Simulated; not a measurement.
# V_Si (0) in a 64-atom cell of SiC (F-43m), part 2 of 2

Wanted: the geometry of V_Si at charge 0 in SiC (F-43m), and the states that it brings. We take a cell of 64 host atoms with 1 Si taken out.

Plane-wave PAW DFT, PBE; relaxation and single points of a defect supercell.

So far: The structure; Relaxing the atoms, PBE.

## Step 3: Single point

Level of this step: plane-wave PAW DFT, PBE; single point of a neutral defect supercell on the structure relaxed with PBE.

Defect states can disperse in a cell of this size, so the energy is taken again at a 2×2×2 shifted mesh, on the relaxed structure. This run also reports how far each state near the gap is spread, and the spin density at the nuclei.

The sampling is now a 2×2×2 shifted mesh.

Input file q0_M2.point/input.yaml:

```yaml
crystal:
  checkpoint: "../q0_M2.relax_smeared.run"
  host: checkpoint
basis:
  ecutwfc: 420
  xc_grid: 2
hamiltonian:
  xc: pbe
kpoints:
  mp_grid: { grid: [2, 2, 2], shift: [0.5, 0.5, 0.5] }
magnetization:
  spin_polarized: true
  initial_magnetization: 2
  spin_locking: { lock_magnetization: hard }
scf:
  occupations: { method: fermi_dirac, width: 0.01 }
  max_iter: 100
output:
  forces: true
  eigenvalues: true
  charged_corrections:
    epsilon: 7.0
    static_epsilon: 10.39
    defect_position: [0.5, 0.5, 0.5]
  eigenstates: { localisation: true }
  populations: true
  efg: {}
  band_densities: [{ bands: [v1, v1] }, { bands: [c1, c1] }]
  write_density: true
  write_potential: true
  volumetric_format: npy
  elf: true
checkpoint:
  read: "../q0_M2.relax_smeared.run"
  write: "../q0_M2.point.run"
  compress: false
  write_wavefunctions: false
  write_every: 100000
```

Command:

```
$ dft run input.yaml --threads 4 --pin off --max-ram 9420MiB --backend cpu --events-out ev --progress --plain --runs-dir out
```

Numbers of over 12 decimals in the logs are rounded to 6 here.

Output:

```text
[...]
Warning: the atoms were moved onto the symmetric positions of the space group found under crystal.symmetry.tolerance 1.0e-5 (fractional; [...]
Warning: at least one further symmetry operation maps every atom of the structure, as the run holds it, onto an atom to within 2.10e-5 (fractional), and is not used: no operation is sought that the atoms, as the run holds them, miss by more than 2.00e-5, [...]
Warning: checkpoint.read: the run can stay near the saved state's solution: 56 site(s) moved relative to the saved geometry (max |Δs| = 6.593e-6 fractional); [...]
crystal.checkpoint: the structure is that of <dir>, a `relax` run, at its step 7: its result, under pbe at a charge of 0 e; 63 atoms read, 0 with a starting moment; crystal.structure_sha256 for this input is
[...]
Crystal: 63 atoms, lattice volume = 672.097 Å³
Basis set: ecut = 420 eV, 13205 PW (Γ), exchange–correlation on 120×120×120 points (8 copies of the dense FFT grid, shifted against one another)
Bands: 190, of which v1, the nominal top of the filled ones, is band 126 counted from 1 (125 counted from 0)
Symmetry: 2 space group operations
[...]
k-points: 3 of 8 (time reversal used)
[...]
Starting moments: Σ|m| = 2 μB on 63 of 63 sites; this step starts from the density that it was given
[...]
iter 1 solved again at ethr=1.89e-4 eV; its pass at ethr=3.10e-3 eV (dr2=4.76e-1 eV) is discarded
SCF iter   1: F=—  HF=-27745.667134 eV  |F-HF|=—  |Δ(HF+E_count)|=         —  Δρ=3.62e-3 (↑3.62e-3 ↓2.52e-3)  dr2=4.78e-1  dr2_m=4.12e-3  M=2.000 μB ∫|m|=2.588 μB  β_m=0.30  ethr=1.89e-4  ⟨swp⟩=5.0  Hψ=7134  notcnv=0
[...]
spin=Collinear: Resta preconditioning applied to the charge; magnetization (m = ρ↑ − ρ↓) channel mixes plain (no charge-response kernel on spin).
SCF iter   2: F=—  HF=-27745.627753 eV  |F-HF|=—  |Δ(HF+E_count)|=   3.94e-2  Δρ=2.24e-3 (↑2.24e-3 ↓1.42e-3)  dr2=1.58e-1  dr2_m=2.74e-3  M=2.000 μB ∫|m|=2.845 μB  β_m=0.28  ethr=1.89e-4  ⟨swp⟩=3.2  Hψ=1569  notcnv=0
[...]
SCF iter  11: F=-27745.621145 eV  HF=-27745.621145 eV  |F-HF|=5.58e-8  |Δ(HF+E_count)|=   6.56e-8  Δρ=1.63e-6 (↑7.19e-7 ↓1.63e-6)  dr2=7.19e-8  dr2_m=2.04e-9  M=2.000 μB ∫|m|=3.215 μB  ethr=3.74e-11  ⟨swp⟩=8.0  Hψ=5949  notcnv=0
SCF 1 converged in 11 iterations: F = -27745.621145 eV  dr2 = 7.19e-8
[...]
SCF converged after 11 iterations
Stability checked in part: among states of this total moment the steps that led to this state did not find it unstable. No probe was made; neither looks for a lower state of another moment (fixed_total_moment; see scf.lower_state_search)
Magnetization: 2.0000 μB (127.0000 up, 125.0000 down)
Absolute magnetization: 3.2200 μB (∫|ρ↑−ρ↓|, with the PAW one-centre terms)
[...]
Per-site moments (μB) at R_I (Å): [(4.291341298620012e-5, 0.781774), (-0.000451411, 0.781384), (-0.000328985, 0.780546), [... 60 left out ...]
Free energy (F): -27745.621145 eV
[...]
Internal energy: -27745.621145 eV  (E = F + TS)
E sigma→0 (E₀):  -27745.621145 eV
Entropy (-TS):   -0.000000 eV (-0.000 meV/atom)
Fermi energy:    9.277223 (↑ 9.426772, ↓ 8.984705) eV
[...]
--- Forces (eV/Å), atoms counted from 1 ---
  atom   1  Si    -0.00121868     0.00106058    -0.00121868
  atom   2  Si     0.00923944    -0.00204200     0.00237278
  [... 5 atoms left out ...]
  atom   8  C      0.07113453     0.09071881    -0.09027427
  [... 22 atoms left out ...]
  atom  31  C      0.16050117    -0.16078908     0.16050117
  [... 2 atoms left out ...]
  atom  34  Si    -0.05846481    -0.11068088     0.11050155
  [... 7 atoms left out ...]
  atom  42  Si    -0.04076258     0.08829732     0.05510598
  [... 1 atom left out ...]
  atom  44  Si     0.11003091     0.05835866     0.11003091
  [... 1 atom left out ...]
  atom  46  C     -0.08950932    -0.07161959    -0.08950932
  [... 4 atoms left out ...]
  atom  51  Si     0.11050155    -0.11068088    -0.05846481
  [... 1 atom left out ...]
  atom  53  C     -0.09027427     0.09071881     0.07113453
  [... 3 atoms left out ...]
  atom  57  Si    -0.17037811     0.06309981    -0.06272351
  atom  58  Si     0.05510598     0.08829732    -0.04076258
  [... 5 atoms left out ...]
  max |Σ_I F_I| component: 1.09e-4 eV/Å
--- PAW observables at the nuclei: V_zz in 10²¹ V/m², potentials from the cell's mean, atoms counted from 1 ---
  [... 14 lines on atoms farther from the defect left out ...]
  atom   8  C  V_zz =    +3.258317   η = 0.0281   by run symmetry: allowed
            electrostatic potential = -417.993594 V   contact ρ = 868.463813 e/Å³   contact ρ_s (e/Å³): all electrons +0.516379, valence +0.884765
  [... 44 lines on atoms farther from the defect left out ...]
  atom  31  C  V_zz =    +5.309103   η = 0.0000   by run symmetry: allowed
[...]
atom  34  Si V_zz =    -1.433454   η = 0.7992   by run symmetry: allowed
[...]
atom  42  Si V_zz =    -1.494175   η = 0.3954   by run symmetry: allowed
[...]
atom  44  Si V_zz =    -1.432060   η = 0.7990   by run symmetry: allowed
[...]
atom  46  C  V_zz =    +3.258501   η = 0.0282   by run symmetry: allowed
[...]
atom  51  Si V_zz =    -1.433454   η = 0.7992   by run symmetry: allowed
[...]
atom  53  C  V_zz =    +3.258317   η = 0.0281   by run symmetry: allowed
[...]
atom  57  Si V_zz =    +1.490019   η = 0.5473   by run symmetry: allowed
[...]
atom  58  Si V_zz =    -1.494175   η = 0.3954   by run symmetry: allowed
[...]
--- Band table (eV; the first three rows and the last of 6) ---
[...]
[... further k-points left out ...]
--- Löwdin populations: 63 sites ---
  site symbol       q [e]    m [muB]
     0     Si      2.9547    -0.0000
     1     Si      2.9519    -0.0021
  [... 5 atoms left out ...]
     7      C      4.7867     0.6883
  [... 22 atoms left out ...]
    30      C      4.7303    -0.4369
  [... 2 atoms left out ...]
    33     Si      2.9471    -0.0174
  [... 7 atoms left out ...]
    41     Si      2.9432    -0.0139
  [... 1 atom left out ...]
    43     Si      2.9471    -0.0174
  [... 1 atom left out ...]
    45      C      4.7867     0.6883
  [... 4 atoms left out ...]
    50     Si      2.9471    -0.0174
  [... 1 atom left out ...]
    52      C      4.7867     0.6883
  [... 3 atoms left out ...]
    56     Si      2.9444     0.0121
    57     Si      2.9432    -0.0139
  [... 5 atoms left out ...]
  spilling = 0.009822 (of n_electrons = 252.000000)
--- Band densities, each state counted as filled ---
  window                                       electrons  max residual (eV)  cut levels
  bands: [v1, v1]                    1.000000 + 1.000000             2.7e-4           1
  bands: [c1, c1]                    1.000000 + 1.000000             2.4e-4           2
```

The job ended after 60 s (4 threads of Arm Neoverse V2, shared host; peak memory 2.7 GiB).

Under PBE at a 2×2×2 shifted mesh the largest force component on this structure is 0.17 eV/Å, so it isn't at rest in these settings.

From eigenstates.tsv, first k-point; energies on the run's zero. The participation number counts the atoms that a state is spread over, of 63; bands count from 0.

```tsv
spin	band	energy (eV)	occupation	participation	largest share on	share
down	119	8.235	1.00	37.2	C39	0.07
down	120	8.251	1.00	38.5	C13	0.06
down	121	8.368	1.00	42.4	C47	0.04
down	122	8.489	1.00	12.7	C31	0.25
down	123	8.658	1.00	43.8	C5	0.04
down	124	8.689	1.00	45.0	C7	0.04
down	125	9.747	0.00	9.9	C8	0.22
down	126	10.079	0.00	6.8	C8	0.33
down	127	10.426	0.00	5.5	C46	0.29
down	128	11.372	0.00	58.9	Si2	0.03
down	129	11.398	0.00	59.0	Si33	0.02
up	121	8.253	1.00	33.7	C46	0.07
up	122	8.345	1.00	42.4	C29	0.04
up	123	8.590	1.00	42.0	C5	0.04
up	124	8.626	1.00	42.9	C7	0.04
up	125	8.835	1.00	4.0	C8	0.49
up	126	9.285	1.00	7.6	C46	0.25
up	127	9.856	0.00	4.1	C31	0.48
up	128	11.358	0.00	59.1	Si2	0.03
up	129	11.375	0.00	58.8	Si3	0.02
up	130	11.402	0.00	58.9	Si1	0.02
up	131	12.656	0.00	56.6	Si3	0.03
```

Under PBE at the first k-point of a 2×2×2 shifted mesh, the highest filled state is spin up, spread over 8 of 63 atoms, and the lowest empty one, 0.46 eV above it, is spin down, spread over 10 of 63 atoms.

Valence electrons by atom (Löwdin), nearest atoms first, with the excess over far atoms of the same element, which can also hold differences between inequivalent host sites (the log counts sites from 0):

```tsv
atom	distance from the centre (Å)	electrons	excess
C46	2.10	4.787	-0.173
C53	2.11	4.787	-0.173
C8	2.11	4.787	-0.173
C31	2.12	4.730	-0.229
Si44	3.08	2.947	-0.007
Si51	3.09	2.947	-0.007
Si58	3.09	2.943	-0.011
Si34	3.09	2.947	-0.007
```

The largest moments in the atoms' spheres: C8 0.35, C53 0.35, C46 0.35, C31 -0.21, C54 0.03, C6 0.03 μB.

Isotropic hyperfine couplings from the contact spin densities (Fermi contact term with core polarisation, no dipolar part), the largest:

```tsv
atom	isotope	distance from the centre (Å)	contact spin density (e/Å³)	A (MHz)
C46	13C	2.10	0.517	43.0
C8	13C	2.11	0.516	43.0
C53	13C	2.11	0.516	43.0
C31	13C	2.12	-0.158	-13.1
Si34	29Si	3.09	-0.187	12.3
Si51	29Si	3.09	-0.187	12.3
Si44	29Si	3.08	-0.187	12.3
Si12	29Si	3.10	-0.157	10.4
Si19	29Si	3.11	-0.157	10.4
Si50	29Si	3.11	-0.157	10.4
```

Spin density in the ac plane at fractional y = 0.500, through the centre, with atoms of Si within 0.45 Å of it.

Ten even steps from '0' (-2.17 × 1e-2 e/Å³) to '9' (3.52 × 1e-2 e/Å³), each cell a mean:
```
3343333333333333333333343
3443333333333333333333333
3433333333333333333444433
3333233333333333333444433
3333233333333333333454433
3333333344333333333344433
3333333443333444333333333
3333334432123567643333333
3333334310013589853333333
3333333310013589864333333
3333333321123467754333333
3333333333333456554333333
3333333455554566654333333
3333333478865678754333333
3333333479976689853333333
3333333368865678743333333
3333333345554455433333333
3333333333344443333333333
3344443333333333333444433
3344543333333333333454433
3344443333333333333444433
3334443333333333333444333
3333333333333333333333333
3333333333333333333333333
```
Columns run along a (8.8 Å), rows up along c (8.8 Å). Atoms in or near the plane, at fractional coordinates: Si at (0.00, 0.00), Si at (0.25, 0.25), Si at (0.00, 0.50), Si at (0.25, 0.75), Si at (0.50, 0.00), Si at (0.75, 0.25), Si at (0.75, 0.75).

ELF in the ac plane at fractional y = 0.500, through the centre, with atoms of Si within 0.45 Å of it. It is the smooth field of the valence electrons, not physical close to the nuclei.

Values, 13 rows by 16 columns, each cell a mean:
```
0.30 0.56 0.37 0.11 0.08 0.26 0.56 0.40 0.30 0.56 0.37 0.11 0.08 0.26 0.55 0.39
0.36 0.58 0.62 0.46 0.38 0.58 0.61 0.45 0.36 0.58 0.61 0.45 0.38 0.60 0.61 0.44
0.07 0.26 0.55 0.39 0.28 0.53 0.36 0.11 0.07 0.25 0.53 0.37 0.30 0.56 0.37 0.11
0.05 0.21 0.48 0.30 0.27 0.46 0.30 0.06 0.04 0.20 0.47 0.30 0.27 0.46 0.31 0.07
0.29 0.51 0.64 0.49 0.41 0.64 0.47 0.14 0.10 0.39 0.65 0.51 0.40 0.63 0.57 0.36
0.36 0.63 0.44 0.16 0.11 0.23 0.26 0.14 0.10 0.22 0.27 0.15 0.12 0.32 0.61 0.47
0.26 0.41 0.27 0.05 0.03 0.07 0.12 0.07 0.04 0.06 0.06 0.03 0.03 0.17 0.43 0.26
0.41 0.66 0.51 0.25 0.20 0.38 0.38 0.12 0.06 0.27 0.40 0.25 0.20 0.42 0.65 0.53
0.19 0.41 0.64 0.50 0.40 0.67 0.48 0.12 0.06 0.35 0.66 0.51 0.39 0.66 0.51 0.25
0.03 0.17 0.42 0.25 0.25 0.39 0.27 0.05 0.03 0.17 0.41 0.25 0.25 0.40 0.27 0.05
0.12 0.34 0.63 0.48 0.35 0.62 0.44 0.17 0.13 0.34 0.61 0.47 0.36 0.64 0.45 0.17
0.41 0.64 0.57 0.35 0.28 0.50 0.64 0.51 0.42 0.65 0.57 0.35 0.28 0.50 0.64 0.51
0.27 0.46 0.30 0.07 0.04 0.20 0.47 0.30 0.28 0.46 0.31 0.07 0.04 0.20 0.46 0.30
```
Columns run along a (8.8 Å), rows up along c (8.8 Å). Atoms in or near the plane, at fractional coordinates: Si at (0.00, 0.00), Si at (0.25, 0.25), Si at (0.00, 0.50), Si at (0.25, 0.75), Si at (0.50, 0.00), Si at (0.75, 0.25), Si at (0.75, 0.75).

Valence density in the ac plane at fractional y = 0.500, through the centre, with atoms of Si within 0.45 Å of it. It is the smooth field of the valence electrons, not physical close to the nuclei.

Values in e/Å³, 13 rows by 16 columns, each cell a mean:
```
0.26 0.38 0.23 0.11 0.09 0.18 0.35 0.32 0.26 0.38 0.23 0.11 0.09 0.18 0.35 0.32
0.26 0.32 0.33 0.29 0.27 0.32 0.33 0.28 0.26 0.32 0.33 0.29 0.27 0.33 0.33 0.28
0.09 0.17 0.35 0.31 0.25 0.37 0.22 0.10 0.08 0.17 0.34 0.31 0.25 0.38 0.23 0.10
0.07 0.16 0.33 0.26 0.19 0.34 0.18 0.06 0.05 0.13 0.31 0.26 0.19 0.35 0.21 0.09
0.21 0.28 0.35 0.33 0.30 0.28 0.16 0.07 0.06 0.12 0.25 0.31 0.31 0.35 0.31 0.23
0.31 0.39 0.25 0.13 0.10 0.10 0.07 0.04 0.04 0.06 0.10 0.10 0.11 0.20 0.36 0.35
0.15 0.34 0.20 0.08 0.05 0.05 0.05 0.03 0.03 0.04 0.05 0.05 0.06 0.14 0.32 0.23
0.33 0.38 0.28 0.17 0.14 0.14 0.10 0.05 0.04 0.08 0.13 0.14 0.15 0.24 0.36 0.36
0.15 0.23 0.36 0.36 0.32 0.33 0.18 0.07 0.05 0.13 0.29 0.34 0.33 0.38 0.28 0.17
0.06 0.14 0.32 0.22 0.15 0.33 0.19 0.07 0.05 0.13 0.31 0.22 0.15 0.34 0.20 0.08
0.12 0.21 0.36 0.36 0.31 0.39 0.25 0.13 0.12 0.20 0.36 0.35 0.31 0.39 0.25 0.14
0.32 0.36 0.31 0.23 0.21 0.28 0.35 0.34 0.32 0.36 0.31 0.22 0.20 0.27 0.35 0.34
0.19 0.36 0.21 0.09 0.07 0.15 0.33 0.26 0.19 0.35 0.21 0.09 0.07 0.15 0.33 0.26
```
Columns run along a (8.8 Å), rows up along c (8.8 Å). Atoms in or near the plane, at fractional coordinates: Si at (0.00, 0.00), Si at (0.25, 0.25), Si at (0.00, 0.50), Si at (0.25, 0.75), Si at (0.50, 0.00), Si at (0.75, 0.25), Si at (0.75, 0.75).

From the caveats of place-levels on the PBE run of this state at a 2×2×2 shifted mesh, each cut to its opening words:

- charge 0 (2 μB): its moments are held at its close (magnetization.spin_locking), by a field of 0.008 eV a Bohr magneton, and its energy and levels are of the state that this [...]

## Step 4: Summary of results

```json
{
  "charge": "0",
  "total moment": "2.00 μB, locked in the input",
  "energy gained in the first finished relaxation of this state as set up": "2.64 eV, from the randomly displaced start",
  "largest displacement from the ideal sites": "0.22 Å",
  "atoms nearest to the centre": "C 2.10, C 2.11, C 2.11, C 2.12, Si 3.08, Si 3.09, Si 3.09, Si 3.09, Si 3.09, Si 3.10, Si 3.10, Si 3.10, Si 3.10, Si 3.10 Å",
  "highest filled state at the first k-point": "spin up, spread over 8 of 63 atoms",
  "lowest empty state at the first k-point": "0.46 eV above it, spin down, spread over 10 of 63 atoms"
}
```

What this shows: At charge 0 the cell relaxes by 2.64 eV from its start (a figure that depends in part on that start) in its first finished relaxation; after the last one (PBE) atoms stand up to 0.22 Å from the ideal sites; at the first k-point the highest filled state is spread over 8 of 63 atoms and the lowest empty one lies 0.46 eV above it. place-levels (PBE) holds charge 0 at 2 μB, and puts (0/−1) at 0.69 eV above the valence top, with a gap of 1.37 eV. The energy fell by 2.645 eV from the randomly displaced start; against the sites as typed, C31 ends farthest off, by 0.22 Å, once the mean shift is taken out. What this leaves open: the images are only 8.8 Å apart; PBE makes the gap too small and tends to spread out bound carriers; force components of up to 0.17 eV/Å remain in a run at the final settings.

[Logs are printed without paths, hosts, clocks, repeated set-up lines and the standing remarks that a program may print on its own settings, such as how far it seeks lower states.]

[Hosts, paths, dates, database ids (printed as entryN), source tags and the programs' standing remarks are cut or masked in the printed files.]

[A defect's name tells the site on which it was built; relaxed atoms can leave that site.]

[For some hosts the program warned that the k-mesh of the response run may be too coarse for force constants and the static dielectric constant; such warnings are not shown here.]
